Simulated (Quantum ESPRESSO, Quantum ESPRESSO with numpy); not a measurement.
# KCl (Sylvite): deformation potentials from strained cells, part 2 of 2

Aim: how do the band edges of KCl (Sylvite) move and split under small strains?

Quantum ESPRESSO 7.5; DFT PBEsol, scalar-relativistic, plane waves, PseudoDojo norm-conserving pseudopotentials.

So far. Step 6 (Ground state of the strained cell: uniform, -1 %): The run ends at a pressure of 0.11 GPa. Step 8 (Ground state of the strained cell: along z, +1 %): The run ends at a pressure of -0.58 GPa.

## Step 10: Ground state of the strained cell: along z, -1 %

The same strain reversed: the difference of the two runs gives the linear term.

The cell differs from the one that the last finished run ended in (a 4.472 → 4.428 Å, b 4.472 → 4.428 Å, α 60.2 → 59.8°, β 60.2 → 59.8°, γ 59.7 → 60.3°).

The input, scf.in:

```
&control
   calculation = 'scf'
   prefix = 'x'
   outdir = './tmp'
   pseudo_dir = './pseudo'
   tprnfor = .true.
   tstress = .true.
/
&system
   ibrav = 0
   nat = 2
   ntyp = 2
   ecutwfc = 74.0
   occupations = 'fixed'
   nbnd = 10
/
&electrons
   conv_thr = 1.0d-10
   mixing_beta = 0.7
   electron_maxstep = 100
/
ATOMIC_SPECIES
 K      39.0983  K.upf
 Cl     35.4500  Cl.upf
CELL_PARAMETERS angstrom
     0.000000000    3.146470000    3.115005300
     3.146470000    0.000000000    3.115005300
     3.146470000    3.146470000    0.000000000
ATOMIC_POSITIONS crystal
 K      0.000000000   0.000000000   0.000000000
 Cl     0.500000000   0.500000000   0.500000000
K_POINTS automatic
 6 6 6 0 0 0
```

The run is started by

```console
$ OMP_NUM_THREADS=1 mpirun -n 4 pw.x -nk 4 -in scf.in > scf.out
```

Log:

```text
[banner, memory and clock lines left out]
Program PWSCF v.7.5

     Message from routine setup:
     using ibrav=0 with symmetry is DISCOURAGED, use correct ibrav instead

     G-vector sticks info

     bravais-lattice index     =            0
     lattice parameter (alat)  =       8.3669  a.u.
     unit-cell volume          =     416.2292 (a.u.)^3
     number of atoms/cell      =            2
     number of atomic types    =            2
     number of electrons       =        16.00
[...]
atom    2 type  2   force =     0.00000000    0.00000000    0.00000000

     Total force =     0.000000     Total SCF correction =     0.000000

     Computing stress (Cartesian axis) and pressure

          total   stress  (Ry/bohr**3)                   (kbar)     P=       -2.50
  -0.00002491   0.00000000  -0.00000000           -3.66        0.00       -0.00
   0.00000000  -0.00002491  -0.00000000            0.00       -3.66       -0.00
  -0.00000000  -0.00000000  -0.00000111           -0.00       -0.00       -0.16

     XML data file, charge density, pseudopotentials, collected wavefunctions
[key lines of the parts left out:]
!    total energy              =     -92.99780900 Ry
convergence has been achieved in   8 iterations
```

Wall time 6.9 s (4 MPI ranks of AMD EPYC 7R32 (Zen 2), shared host); peak memory 0.31 GiB.

The run ends at a pressure of -0.25 GPa.

## Step 11: Strained cell: along z, -1 %

The input, bands.in:

```
&control
  verbosity = 'high'
   calculation = 'bands'
   prefix = 'x'
   outdir = './tmp'
   pseudo_dir = './pseudo'
/
&system
  nbnd = 16
   ibrav = 0
   nat = 2
   ntyp = 2
   ecutwfc = 74.0
   occupations = 'fixed'
/
&electrons
  diago_full_acc = .true.
  diago_thr_init = 1.0d-9
   conv_thr = 1.0d-10
   mixing_beta = 0.7
   electron_maxstep = 100
/
ATOMIC_SPECIES
 K      39.0983  K.upf
 Cl     35.4500  Cl.upf
CELL_PARAMETERS angstrom
     0.000000000    3.146470000    3.115005300
     3.146470000    0.000000000    3.115005300
     3.146470000    3.146470000    0.000000000
ATOMIC_POSITIONS crystal
 K      0.000000000   0.000000000   0.000000000
 Cl     0.500000000   0.500000000   0.500000000
K_POINTS crystal
 2
   0.000000000  0.000000000  0.000000000 1
   0.000000000  0.000000000  0.000000000 1
```

The run is started by

```console
$ OMP_NUM_THREADS=1 mpirun -n 4 pw.x -nk 4 -in bands.in > bands.out
```

Log:

```text
[banner, memory and clock lines left out]
Program PWSCF v.7.5

     Atomic positions and unit cell read from directory:
     ./tmp/x.save/

     Message from routine setup:
     using ibrav=0 with symmetry is DISCOURAGED, use correct ibrav instead

     Message from routine divide_et_impera:
     suboptimal parallelization: some nodes have no k-points

     G-vector sticks info

     bravais-lattice index     =            0
     lattice parameter (alat)  =       8.3669  a.u.
     unit-cell volume          =     416.2292 (a.u.)^3
     number of atoms/cell      =            2
[...]
Band Structure Calculation
     Davidson diagonalization with overlap

     Computing kpt #:     1  of     1 on this pool

     ethr =  1.00E-09,  avg # of iterations = 62.0

     End of band structure calculation

          k = 0.0000 0.0000 0.0000 (  4501 PWs)   bands (ev):

   -26.1141 -11.1966  -9.6420  -9.6413  -9.6413   0.9027   0.9027   0.9098
     5.9640   9.1665   9.1665   9.2333  10.0362  10.0838  13.6787  16.9066

          k = 0.0000 0.0000 0.0000 (  4501 PWs)   bands (ev):

   -26.1141 -11.1966  -9.6420  -9.6413  -9.6413   0.9027   0.9027   0.9098
     5.9640   9.1665   9.1665   9.2333  10.0362  10.0838  13.6787  16.9066

     XML data file, pseudopotentials, collected wavefunctions
```

It took 2.3 s on 4 MPI ranks; peak memory 0.31 GiB.

From the highest filled level of the list; bands 1 to 8 are filled. Levels at the listed points:

```tsv
k1	k2	k3	band 6 (eV)	band 7 (eV)	band 8 (eV)	band 9 (eV)	band 10 (eV)	band 11 (eV)
0	0	0	-0.0072	-0.0072	0	5.054	8.257	8.257
0	0	0	-0.0072	-0.0072	0	5.054	8.257	8.257
```

## Step 12: Ground state of the strained cell: shear along [111], +1 %

A shear along [111] gives the trigonal potential and C44.

The cell differs from the one that the last finished run ended in (a 4.428 → 4.495 Å, b 4.428 → 4.495 Å, c 4.450 → 4.495 Å, α 59.8 → 58.7°, β 59.8 → 58.7°, γ 60.3 → 58.7°).

scf.in: that of step 10 with these lines changed.

```diff
@@ -25,5 +25,5 @@
 CELL_PARAMETERS angstrom
-     0.000000000    3.146470000    3.115005300
-     3.146470000    0.000000000    3.115005300
-     3.146470000    3.146470000    0.000000000
+     0.062929400    3.177934700    3.177934700
+     3.177934700    0.062929400    3.177934700
+     3.177934700    3.177934700    0.062929400
 ATOMIC_POSITIONS crystal
```

The run is started by

```console
$ OMP_NUM_THREADS=1 mpirun -n 4 pw.x -nk 4 -in scf.in > scf.out
```

Log:

```text
[banner, memory and clock lines left out]
Program PWSCF v.7.5

     Message from routine setup:
     using ibrav=0 with symmetry is DISCOURAGED, use correct ibrav instead

     G-vector sticks info

     bravais-lattice index     =            0
     lattice parameter (alat)  =       8.4938  a.u.
     unit-cell volume          =     420.3083 (a.u.)^3
     number of atoms/cell      =            2
     number of atomic types    =            2
     number of electrons       =        16.00
[...]
atom    2 type  2   force =    -0.00000000    0.00000000    0.00000000

     Total force =     0.000000     Total SCF correction =     0.000000

     Computing stress (Cartesian axis) and pressure

          total   stress  (Ry/bohr**3)                   (kbar)     P=       -4.27
  -0.00002900  -0.00000953  -0.00000953           -4.27       -1.40       -1.40
  -0.00000953  -0.00002900  -0.00000953           -1.40       -4.27       -1.40
  -0.00000953  -0.00000953  -0.00002900           -1.40       -1.40       -4.27

     XML data file, charge density, pseudopotentials, collected wavefunctions
[key lines of the parts left out:]
!    total energy              =     -92.99763175 Ry
convergence has been achieved in   8 iterations
```

The job ended after 7.5 s (4 MPI ranks; peak memory 0.31 GiB).

The run ends at a pressure of -0.43 GPa.

## Step 13: Strained cell: shear along [111], +1 %

bands.in: that of step 11 with these lines changed.

```diff
@@ -26,5 +26,5 @@
 CELL_PARAMETERS angstrom
-     0.000000000    3.146470000    3.115005300
-     3.146470000    0.000000000    3.115005300
-     3.146470000    3.146470000    0.000000000
+     0.062929400    3.177934700    3.177934700
+     3.177934700    0.062929400    3.177934700
+     3.177934700    3.177934700    0.062929400
 ATOMIC_POSITIONS crystal
```

The run is started by

```console
$ OMP_NUM_THREADS=1 mpirun -n 4 pw.x -nk 4 -in bands.in > bands.out
```

Log:

```text
[banner, memory and clock lines left out]
Program PWSCF v.7.5

     Atomic positions and unit cell read from directory:
     ./tmp/x.save/

     Message from routine setup:
     using ibrav=0 with symmetry is DISCOURAGED, use correct ibrav instead

     Message from routine divide_et_impera:
     suboptimal parallelization: some nodes have no k-points

     G-vector sticks info

     bravais-lattice index     =            0
     lattice parameter (alat)  =       8.4938  a.u.
     unit-cell volume          =     420.3083 (a.u.)^3
     number of atoms/cell      =            2
[...]
Band Structure Calculation
     Davidson diagonalization with overlap

     Computing kpt #:     1  of     1 on this pool

     ethr =  1.00E-09,  avg # of iterations = 64.0

     End of band structure calculation

          k = 0.0000 0.0000 0.0000 (  4537 PWs)   bands (ev):

   -26.2060 -11.2488  -9.7329  -9.7329  -9.7321   0.8028   0.8620   0.8620
     5.8659   8.9604   9.2031   9.2031   9.9900   9.9900  13.5829  16.8185

          k = 0.0000 0.0000 0.0000 (  4537 PWs)   bands (ev):

   -26.2060 -11.2488  -9.7329  -9.7329  -9.7321   0.8028   0.8620   0.8620
     5.8659   8.9604   9.2031   9.2031   9.9900   9.9900  13.5829  16.8185

     XML data file, pseudopotentials, collected wavefunctions
```

It took 2.3 s on 4 MPI ranks; peak memory 0.31 GiB.

From the highest filled level of the list; bands 1 to 8 are filled. Levels at the listed points:

```tsv
k1	k2	k3	band 6 (eV)	band 7 (eV)	band 8 (eV)	band 9 (eV)	band 10 (eV)	band 11 (eV)
0	0	0	-0.0592	0	0	5.004	8.098	8.341
0	0	0	-0.0592	0	0	5.004	8.098	8.341
```

## Step 14: Ground state of the strained cell: shear along [111], -1 %

The opposite sign, so that central differences cancel the even orders.

The cell differs from the one that the last finished run ended in (a 4.495 → 4.406 Å, b 4.495 → 4.406 Å, c 4.495 → 4.406 Å, α 58.7 → 61.3°, β 58.7 → 61.3°, γ 58.7 → 61.3°).

scf.in: that of step 12 with these lines changed.

```diff
@@ -25,5 +25,5 @@
 CELL_PARAMETERS angstrom
-     0.062929400    3.177934700    3.177934700
-     3.177934700    0.062929400    3.177934700
-     3.177934700    3.177934700    0.062929400
+    -0.062929400    3.115005300    3.115005300
+     3.115005300   -0.062929400    3.115005300
+     3.115005300    3.115005300   -0.062929400
 ATOMIC_POSITIONS crystal
```

The run is started by

```console
$ OMP_NUM_THREADS=1 mpirun -n 4 pw.x -nk 4 -in scf.in > scf.out
```

Log:

```text
[banner, memory and clock lines left out]
Program PWSCF v.7.5

     Message from routine setup:
     using ibrav=0 with symmetry is DISCOURAGED, use correct ibrav instead

     G-vector sticks info

     bravais-lattice index     =            0
     lattice parameter (alat)  =       8.3256  a.u.
     unit-cell volume          =     420.3066 (a.u.)^3
     number of atoms/cell      =            2
     number of atomic types    =            2
     number of electrons       =        16.00
[...]
atom    2 type  2   force =    -0.00000000   -0.00000000   -0.00000000

     Total force =     0.000000     Total SCF correction =     0.000000

     Computing stress (Cartesian axis) and pressure

          total   stress  (Ry/bohr**3)                   (kbar)     P=       -4.27
  -0.00002900   0.00000852   0.00000852           -4.27        1.25        1.25
   0.00000852  -0.00002900   0.00000852            1.25       -4.27        1.25
   0.00000852   0.00000852  -0.00002900            1.25        1.25       -4.27

     XML data file, charge density, pseudopotentials, collected wavefunctions
[key lines of the parts left out:]
!    total energy              =     -92.99763882 Ry
convergence has been achieved in   8 iterations
```

Run time: 6.7 s. Hardware: 4 MPI ranks; peak memory 0.31 GiB.

The run ends at a pressure of -0.43 GPa.

## Step 15: Strained cell: shear along [111], -1 %

bands.in: that of step 13 with these lines changed.

```diff
@@ -26,5 +26,5 @@
 CELL_PARAMETERS angstrom
-     0.062929400    3.177934700    3.177934700
-     3.177934700    0.062929400    3.177934700
-     3.177934700    3.177934700    0.062929400
+    -0.062929400    3.115005300    3.115005300
+     3.115005300   -0.062929400    3.115005300
+     3.115005300    3.115005300   -0.062929400
 ATOMIC_POSITIONS crystal
```

The run is started by

```console
$ OMP_NUM_THREADS=1 mpirun -n 4 pw.x -nk 4 -in bands.in > bands.out
```

Log:

```text
[banner, memory and clock lines left out]
Program PWSCF v.7.5

     Atomic positions and unit cell read from directory:
     ./tmp/x.save/

     Message from routine setup:
     using ibrav=0 with symmetry is DISCOURAGED, use correct ibrav instead

     Message from routine divide_et_impera:
     suboptimal parallelization: some nodes have no k-points

     G-vector sticks info

     bravais-lattice index     =            0
     lattice parameter (alat)  =       8.3256  a.u.
     unit-cell volume          =     420.3066 (a.u.)^3
     number of atoms/cell      =            2
[...]
Band Structure Calculation
     Davidson diagonalization with overlap

     Computing kpt #:     1  of     1 on this pool

     ethr =  1.00E-09,  avg # of iterations = 65.0

     End of band structure calculation

          k = 0.0000 0.0000 0.0000 (  4537 PWs)   bands (ev):

   -26.2059 -11.2489  -9.7331  -9.7323  -9.7323   0.8238   0.8238   0.8791
     5.8662   9.0350   9.0350   9.2971   9.9900   9.9900  13.5835  16.8231

          k = 0.0000 0.0000 0.0000 (  4537 PWs)   bands (ev):

   -26.2059 -11.2489  -9.7331  -9.7323  -9.7323   0.8238   0.8238   0.8791
     5.8662   9.0350   9.0350   9.2971   9.9900   9.9900  13.5835  16.8231

     XML data file, pseudopotentials, collected wavefunctions
```

Wall time 1.8 s (4 MPI ranks); peak memory 0.31 GiB.

From the highest filled level of the list; bands 1 to 8 are filled. Levels at the listed points:

```tsv
k1	k2	k3	band 6 (eV)	band 7 (eV)	band 8 (eV)	band 9 (eV)	band 10 (eV)	band 11 (eV)
0	0	0	-0.0553	-0.0553	0	4.987	8.156	8.156
0	0	0	-0.0553	-0.0553	0	4.987	8.156	8.156
```

## Step 16: Deformation potentials

Levels of different cells share no zero. Differences between bands need none; single edges are taken against the potential at the nuclei and a deep semicore band.

This step: DFT PBEsol, scalar-relativistic, plane waves, PseudoDojo norm-conserving pseudopotentials (Quantum ESPRESSO with numpy post-processing).

Numbers from this step:

```
bulk modulus                            : 16.4 GPa
conduction volume potential             : -0.672 eV, from the deepest semicore band
valence volume potential                : 2.489 eV, from the deepest semicore band
C11                                     : 37.8 GPa
C12                                     : 5.6 GPa
C44                                     : 6.6 GPa
shear deformation potential b           : -0.217 eV (Bir-Pikus, valence band at Γ)
shear deformation potential d           : -1.102 eV (Bir-Pikus, valence band at Γ)
effective acoustic potentials           : 0.67, 2.85 eV, electrons and holes, as the scattering model takes them: the volume part, with a shear part where a uniaxial potential or b and d were obtained; below cubic symmetry the r.m.s. over the strain directions that were run, each counted once
volume deformation potential of the gap : -3.161 eV, dE_gap/dlnV
pressure coefficient of the gap         : 192.9 meV/GPa
```

Central differences at +-0.01; hydro per unit volume strain; trig: xy = yz = xz; mean over a degenerate set; potential at the nuclei: smooth potential under a Gaussian of 0.2 Å, mean over atoms; neither reference gives absolute potentials. Deformation, by row:

```tsv
strain	band	point	kx (Å⁻¹)	ky (Å⁻¹)	kz (Å⁻¹)	dE/d(strain), from the electrostatic potential at the nuclei (eV)	the same from the deepest semicore band (eV)	lowest branch less the mean (eV)	highest branch less the mean (eV)
hydro	conduction	Γ	0	0	0	-1.905	-0.672	-	-
hydro	valence	Γ	0	0	0	1.256	2.489	0	0
zz	conduction	Γ	0	0	0	-1.899	-0.666	-	-
zz	valence	Γ	0	0	0	1.255	2.489	-0.434	0.217
trig	conduction	Γ	0	0	0	-0.011	-0.01	-	-
trig	valence	Γ	0	0	0	0.008	0.009	-3.817	1.909
```

One per cent more volume, by uniform scaling, moves the gap of 5.03 eV by -32 meV.

## Step 17: What came out

| Item | Value |
| --- | --- |
| bulk modulus | 16.4 GPa |
| conduction volume potential | -0.672 eV, from the deepest semicore band |
| valence volume potential | 2.489 eV, from the deepest semicore band |
| C11 | 37.8 GPa |
| C12 | 5.6 GPa |
| C44 | 6.6 GPa |
| shear deformation potential b | -0.217 eV (Bir-Pikus, valence band at Γ) |
| shear deformation potential d | -1.102 eV (Bir-Pikus, valence band at Γ) |
| effective acoustic potentials | 0.67, 2.85 eV, electrons and holes, as the scattering model takes them: the volume part, with a shear part where a uniaxial potential or b and d were obtained; below cubic symmetry the r.m.s. over the strain directions that were run, each counted once |
| volume deformation potential of the gap | -3.161 eV, dE_gap/dlnV |
| pressure coefficient of the gap | 192.9 meV/GPa |

What this shows: The gap changes by -3.16 eV per unit of uniform volume strain, and by 193 meV per GPa of hydrostatic pressure. Uniform shrinking of the cell opens the gap. Differences between bands need no reference. Shifts of a single edge depend on the reference, and neither one used here is absolute. Without spin–orbit coupling the valence top is threefold; the coupling would split off one band and change the heavy-hole masses.

[Launcher and loader lines and one remark on files are left out of these logs.]

[Logs are printed without paths, hosts, clocks, repeated set-up lines and the standing remarks that a program may print on its own settings, such as how far it seeks lower states.]

[Hosts, paths, dates, database ids (printed as entryN), source tags and the programs' standing remarks are cut or masked in the printed files.]
